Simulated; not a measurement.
## TlCl (Pm-3m): from the cell to its phonons

Wanted: vibrations and spectra of TlCl (Pm-3m); the cell is already relaxed. After the zone centre comes a 4×4×4 q mesh on a 12×12×12 k mesh.

Method: DFT LDA, scalar-relativistic, plane waves, PAW; PAW set soft_1.

The database entry behind the starting cell differs from later determinations by our own check (0.1 to 0.3 % short, probably kX units), so it need not match the best structure at ambient conditions.

### Step 1. The starting structure

Symmetry: Pm-3m, No. 221, cubic system. Conventional cell: a = 3.694 Å, b = 3.694 Å, c = 3.694 Å, α = 90.00°, β = 90.00°, γ = 90.00°. Nearest to Tl lie 8 Cl at 3.20 Å. Nearest to Cl lie 8 Tl at 3.20 Å. Farther neighbours and most contacts between anions are not listed.

### Step 2. Modes at Γ

The cell comes from relaxations at this level that are not shown. The zone centre comes first: it holds the modes that light can see, as far as symmetry allows. The response to a homogeneous field gives the Born charges and the dielectric tensor, and its change with displacement the Raman tensors.

The input, input.yaml:

```yaml
crystal:
  lattice:
    - [3.6940908888, 0.0, 0.0]
    - [0.0, 3.6940908888, 0.0]
    - [0.0, 0.0, 3.6940908888]
  atoms:
    - { symbol: Tl, position: [0.0, 0.0, 0.0] }
    - { symbol: Cl, position: [0.5, 0.5, 0.5] }
kpoints:
  mp_grid: { grid: [12, 12, 12] }
hamiltonian:
  xc: lda
  pseudopotentials: { kind: paw, paw: { folder: soft_1 }, xc_functional: pbe }
scf:
  occupations: { method: fixed }
output:
  eigenvalues: true
phonons:
  method: dfpt
  dielectric: true
  rigid_motions: translations
  raman: true
```

Run with:

```console
> dft run input.yaml --threads 4 --pin off --max-ram 10240MiB --backend cpu --events-out ev --progress --plain --runs-dir out
```

Numbers of over 12 decimals in the logs are rounded to 6 here.

What it wrote:

```text
Engine: dft, aarch64-unknown-linux-gnu
Pseudopotentials: kind: paw
Pseudopotential: Tl, paw, valence charge 13, recommended cutoff 420 eV (normal), soft_1/Tl.paw
Pseudopotential: Cl, paw, valence charge 7, recommended cutoff 420 eV (normal), soft_1/Cl.paw
Functional definition: SPW92
  exchange = slater_x
  correlation = pw_c
Crystal: 2 atoms, lattice volume = 50.411 Å³
Basis set: ecut = 420 eV, 1021 PW (Γ), exchange–correlation on 50×50×50 points (8 copies of the dense FFT grid, shifted against one another)
Bands: 14, of which v1, the nominal top of the filled ones, is band 10 counted from 1 (9 counted from 0)
Symmetry: 48 space group operations
k-points: 196 of 1728 (irreducible under 8 space group operations, time reversal used)
Non-local potential: Tl, projectors of the file, l = 0: 2, l = 1: 2, l = 2: 2, l = 3: 1
Non-local potential: Cl, projectors of the file, l = 0: 2, l = 1: 2, l = 2: 1
PAW form: soft (Blöchl's): semilocal exchange-correlation on the pseudo side does not see the compensation charge
PAW frozen core: Tl, regenerated for the run's functional, and the local potential with it (the file was generated under x = pbe(κ = 0.804, μ = 0.219515), c = pbe(β = 0.066725))
PAW frozen core: Cl, regenerated for the run's functional, and the local potential with it (the file was generated under x = pbe(κ = 0.804, μ = 0.219515), c = pbe(β = 0.066725))
PAW one-centre angular grid: Tl, 590 points (default); XC on 64 Gauss nodes
PAW one-centre angular grid: Cl, 110 points (default); XC on 64 Gauss nodes
Initial density: superposition of atomic densities (chi_scale 0.1, normalization cell, long waves kept (reshape's long-wave potential 0.00 eV rms))
Initial wavefunctions: pseudopotential atomic-orbital guess
Functional: x = slater, c = lda
SCF iter   1: F=—  HF=-12194.737925 eV  |F-HF|=—  |Δ(HF+E_count)|=         —  Δρ=4.48e-2  dr2=1.97e0  ethr=3.10e-3  ⟨swp⟩=4.2  Hψ=13202  notcnv=0  defer=299
preconditioner: auto → none  [insulator: Δε(μ)=0.875 eV  Ē_g=14.105 eV  n_scr=6 (ndim 8)  ℏωp=23.4 eV  f_vac=0.000  ε∞_Penn≈3.7]
SCF iter   2: F=—  HF=-12194.165139 eV  |F-HF|=—  |Δ(HF+E_count)|=   5.73e-1  Δρ=1.95e-2  dr2=2.91e-1  ethr=3.10e-3  ⟨swp⟩=3.0  Hψ=7344  notcnv=0  defer=324
SCF iter   3: F=—  HF=-12194.064977 eV  |F-HF|=—  |Δ(HF+E_count)|=   1.00e-1  Δρ=4.40e-3  dr2=6.38e-3  ethr=1.45e-3  ⟨swp⟩=2.2  Hψ=5354  notcnv=0  defer=389
SCF iter   4: F=—  HF=-12194.063633 eV  |F-HF|=—  |Δ(HF+E_count)|=   1.34e-3  Δρ=9.29e-4  dr2=3.73e-4  ethr=3.19e-5  ⟨swp⟩=2.1  Hψ=5170  notcnv=0  defer=382
SCF iter   5: F=—  HF=-12194.063586 eV  |F-HF|=—  |Δ(HF+E_count)|=   4.72e-5  Δρ=5.51e-5  dr2=2.12e-6  ethr=1.86e-6  ⟨swp⟩=2.5  Hψ=4675  notcnv=0  defer=382
SCF iter   6: F=—  HF=-12194.063581 eV  |F-HF|=—  |Δ(HF+E_count)|=   4.82e-6  Δρ=1.60e-5  dr2=1.47e-7  ethr=1.06e-8  ⟨swp⟩=2.0  Hψ=4698  notcnv=0  defer=151
SCF iter   7: F=—  HF=-12194.063581 eV  |F-HF|=—  |Δ(HF+E_count)|=   3.21e-8  Δρ=1.73e-6  dr2=2.51e-9  ethr=7.37e-10  ⟨swp⟩=2.7  Hψ=4409  notcnv=0  defer=146
SCF iter   8: F=-12194.063581 eV  HF=-12194.063581 eV  |F-HF|=2.00e-11  |Δ(HF+E_count)|=  9.75e-10  Δρ=1.75e-7  dr2=2.63e-11  ethr=1.00e-12  ⟨swp⟩=9.7  Hψ=20081  notcnv=0
SCF 1 converged in 8 iterations: F = -12194.063581 eV  dr2 = 2.63e-11
  greatest PAW one-centre occupation: 0.967 electrons in one spin orbital (limit 2), on the Tl atom at site 0 (counted from 0), in its partial waves of l = 2
DFPT response loops at Γ: preconditioner auto → none (the input reference at scf.mixing.eps_inf says where Resta's filter doesn't serve); β = 0.50; Broyden in place of MSR1
── the response to a field inside a basis, on 12×12×12 k-points: an SCF that follows is theirs, and a resumed run solves both again ──
Bands: 11, of which v1, the nominal top of the filled ones, is band 10 counted from 1 (9 counted from 0)
k-points: 56
Initial density: handed on by an earlier stage of this run
Initial wavefunctions: pseudopotential atomic-orbital guess (no wavefunctions were taken with the density)
Eigensolver: Dense (56 Hₖ)
SCF iter   1: F=—  HF=-12194.062318 eV  |F-HF|=—  |Δ(HF+E_count)|=         —  Δρ=7.49e-5  dr2=3.90e-7  ethr=1.00e-1
preconditioner: auto → none  [insulator: Δε(μ)=1.692 eV  Ē_g=11.141 eV  n_scr=6 (ndim 8)  ℏωp=23.4 eV  f_vac=0.000  ε∞_Penn≈5.4]
SCF iter   2: F=—  HF=-12194.062318 eV  |F-HF|=—  |Δ(HF+E_count)|=   2.84e-7  Δρ=3.67e-5  dr2=9.45e-8  ethr=1.95e-9
SCF iter   3: F=—  HF=-12194.062318 eV  |F-HF|=—  |Δ(HF+E_count)|=   1.08e-7  Δρ=5.83e-6  dr2=2.39e-8  ethr=4.73e-10
SCF iter   4: F=-12194.062318 eV  HF=-12194.062318 eV  |F-HF|=3.64e-12  |Δ(HF+E_count)|=   7.64e-9  Δρ=4.62e-7  dr2=4.76e-11  ethr=1.20e-10
SCF 1 converged in 4 iterations: F = -12194.062318 eV  dr2 = 4.76e-11
DFPT response loops at Γ: mixed as the last ones told, above
DFPT response loops at Γ: mixed as the last ones told, above
WARN: field response: ε∞ stands inside a basis, on 12×12×12 points; the force constants stand on the 12×12×12 k-mesh, whose period is 12.96 times the interband length at k = (0.0000, 0.0000, -0.5000), direct gap 1.576 eV, under 14: take them and everything formed from them as unconverged, and compare with a denser kpoints.mp_grid
SCF converged after 8 iterations
Free energy (F): -12194.063581 eV
Harris-Foulkes:  -12194.063581 eV  (|F-HF|=2.00e-11)
Internal energy: -12194.063581 eV  (E = F + TS)
E sigma→0 (E₀):  -12194.063581 eV
Fermi energy:    6.624364 eV
--- Per-component energies (eV) ---
  E_band       = -17.568868
  E_kinetic    = 418.521659
  E_local      = -1040.361404  (includes V_loc(G=0)·N_el)
  E_nonlocal   = 352.749570
  E_hartree    = 368.448381
  E_xc         = -292.159109
  E_vxc        = -241.525023  (∫ρ·V_xc dr)
  E_paw        = -10511.325859  (= ΣΔE_a)
  E_vpaw       = -243.850529  (= ΣTr[D̂ρ^β])
  E_aug_tail   = 0.000076  (compensation charges beyond the density's cutoff)
  E_ewald      = -1489.985946
  E_core_change = 0.049051  (= ΣΔE_core)
  E_smearing   = -0.000000  (= −TS)
  E_closure    = 0.000000  (closes the sum)
  Σ components = -12194.063581   (vs F -12194.063581, Δ=0.00e0)
--- Band table (eV; the first three rows and the last of 196) ---
  k-point 0: bands = [... 6 lower, 1.6211, 4.5515, 4.5515, 4.5515, 13.9059, 13.9059, 14.7007, 14.7007]
  k-point 1: bands = [... 6 lower, 1.5127, 4.5872, 4.5872, 4.6393, 13.3276, 13.9430, 14.5759, 14.5759]
  k-point 2: bands = [... 6 lower, 1.2368, 4.6868, 4.6868, 4.8832, 12.2009, 14.0502, 14.2412, 14.2412]
  k-point 195: bands = [... 6 lower, 4.0340, 4.0340, 4.0340, 4.4174, 8.4804, 8.4804, 8.4804, 19.8525]
--- Phonons (Γ-DFPT): 2 representative perturbations + reference, on 196 of 1728 k-points (Σ response iterations 6) ---
  k mesh reduced under 8 symmetry operations, with k and −k counted as one. Each operation leaves every solved perturbation unchanged. A smaller set is not considered because the run solves the response to a homogeneous field
  ASR residual: 3.740e-5 → 0.000e0 eV/Å²; symmetrization residual: 9.473e-7 eV/Å²
  ASR residual per site (eV/Å²): 3.74e-5 8.48e-6
  Γ frequencies (cm⁻¹): 0.00 0.00 0.00 64.07 64.07 64.07
  ε∞ (high-frequency dielectric tensor):
        6.331772     0.000000    -0.000000
        0.000000     6.331772     0.000000
       -0.000000     0.000000     6.331772
  ε⁰ (static dielectric tensor: ions relaxed, cell fixed):
       43.431115     0.000000    -0.000000
        0.000000    43.431115    -0.000000
       -0.000000    -0.000000    43.431115
  ε⁰ − ε∞ (ionic part):
       37.099343     0.000000     0.000000
        0.000000    37.099343    -0.000000
        0.000000    -0.000000    37.099343
  softest optical mode at Γ: 64.07 cm⁻¹; the repairs (sum rule, projections) moved no ω² at Γ by more than (0.33 cm⁻¹)²
  Born effective charges Z* (e; rows j = field, columns β = displacement):
    site 0:
         2.17107   -0.00000    0.00000
         0.00000    2.17107    0.00000
         0.00000   -0.00000    2.17107
    site 1:
        -2.17107    0.00000    0.00000
        -0.00000   -2.17107    0.00000
         0.00000    0.00000   -2.17107
  Z* charge neutrality: 6.486e-6 e pre-enforcement
  solved inside a basis spanned on kpoints, on 12×12×12 k-points transformed towards the longest dipole: ε∞ is read to err by 2.0e-2, Z* by 1.4e-2 e (field_mesh: kpoints solves on kpoints); Z* is corrected for what the basis lacks
  Raman tensors (in the event stream and the table raman_tensors.tsv): an entry may err by 8.6e-4 Å², one of the second-order susceptibility by 3.4e-19 pm/V (basis, points and sum rule); their sum over the sites missed zero by 5.788e-21 Å² ahead of its enforcement
  optical modes at Γ without the LO–TO term, one row a degenerate level:
      ω (cm⁻¹)  modes    IR ((D/Å)²/amu)  static Raman (Å⁴/amu)  depolarisation
         64.07      3            10.7989                 0.0000               —
  optical modes at Γ + LO–TO along q̂ = [1.0000, 0.0000, 0.0000]:
      ω (cm⁻¹)  modes    IR ((D/Å)²/amu)  static Raman (Å⁴/amu)  depolarisation
         64.07      2             7.1993                 0.0000               —
        167.80      1             3.5996                 0.0000               —
  optical modes at Γ + LO–TO along q̂ = [0.0000, 1.0000, 0.0000]:
      ω (cm⁻¹)  modes    IR ((D/Å)²/amu)  static Raman (Å⁴/amu)  depolarisation
         64.07      2             7.1993                 0.0000               —
        167.80      1             3.5996                 0.0000               —
  optical modes at Γ + LO–TO along q̂ = [0.0000, 0.0000, 1.0000]:
      ω (cm⁻¹)  modes    IR ((D/Å)²/amu)  static Raman (Å⁴/amu)  depolarisation
         64.07      2             7.1993                 0.0000               —
        167.80      1             3.5996                 0.0000               —
```

Elapsed: 49 s, on 4 threads of Arm Neoverse V2, shared host; peak memory 0.83 GiB; 3.1 min of CPU time.

This step gave:

```yaml
gap_on_the_k_mesh: 1.576 eV
volume_per_atom: 25.21 Å³
sum_rule_residual_before_enforcement: 3.74e-5 eV/Å²
miss_of_the_charge_sum_rule: 6.49e-6 e
estimated_error_of_the_dielectric_tensor: 0.02007
estimated_error_of_the_born_charges: 0.01367 e
point_group: m-3m
highest_optical_mode_at_the_zone_centre_no_lo_to_term: 64.07 cm⁻¹
lowest_optical_zone_centre_mode: 64.07 cm⁻¹
mean_high_frequency_dielectric_constant: 6.332
largest_born_charge_third_of_the_trace: 2.171 e
mean_static_dielectric_constant: 43.43
top_of_the_zone_centre_spectrum_with_the_field: 167.8 cm⁻¹
```

Without the LO-TO term. Patterns of degenerate modes are one choice out of their space. The modes at Γ (shares of kinetic energy by element, %):

```
mode  frequency (cm⁻¹)  symmetry  Tl %  Cl %
   1               0.0  acoustic    85    15
   2               0.0  acoustic    85    15
   3               0.0  acoustic    85    15
   4              64.1       T1u    15    85
   5              64.1       T1u    15    85
   6              64.1       T1u    15    85
```

Displacements in mode 5 (64.1 cm⁻¹), the largest set to 1:
```
Tl1  0.00 -0.17  0.00
Cl2  0.00  1.00  0.00
```

Optical modes at the zone centre, without and with the macroscopic field of the longitudinal modes; each column is sorted by frequency, so a row need not hold one and the same mode. Modes with and without the field, by row:

| rank among optical modes | no field (cm⁻¹) | q along (1, 0, 0) (cm⁻¹) |
| --- | --- | --- |
| 1 | 64.1 | 64.1 |
| 2 | 64.1 | 64.1 |
| 3 | 64.1 | 167.8 |

Born charge (rows field, columns displacement) (e), principal values of the symmetric part by kind of site:

```
atom  atoms with these values    low  middle   high   mean
 Tl1                        1   2.17    2.17   2.17   2.17
 Cl2                        1  -2.17   -2.17  -2.17  -2.17
```

In full for Cl2:

```
-2.17  0.00  0.00
 0.00 -2.17  0.00
 0.00  0.00 -2.17
```

High-frequency dielectric tensor:

```
6.33 0.00 0.00
0.00 6.33 0.00
0.00 0.00 6.33
```

Static dielectric tensor (ions relaxed, fixed cell):

```
43.43  0.00  0.00
 0.00 43.43  0.00
 0.00  0.00 43.43
```

Transverse modes. Infrared lines, with heights relative to the strongest:

| position (cm⁻¹) | label | relative intensity |
| --- | --- | --- |
| 64 | T1u | 100 |

Before it was imposed, the acoustic sum rule was missed by 3.7e-5 eV/Å² and the charge sum rule by 6.5e-6 e. Small misses are needed for a sound result but don't prove that mesh and cutoff are converged. The lowest optical mode is real, 64.1 cm⁻¹.

The log warns of the k mesh: “the force constants stand on the 12×12×12 k-mesh, whose period is 12.96 times the interband length at k = (0.0000, 0.0000, -0.5000), direct gap 1.576 eV, under 14: take them and everything formed from them as unconverged”.

(Part 1 of 2 ends here.)

[Logs are printed without paths, hosts, clocks, repeated set-up lines and the standing remarks that a program may print on its own settings, such as how far it seeks lower states.]

[Hosts, paths, dates, database ids (printed as entryN), source tags and the programs' standing remarks are cut or masked in the printed files.]
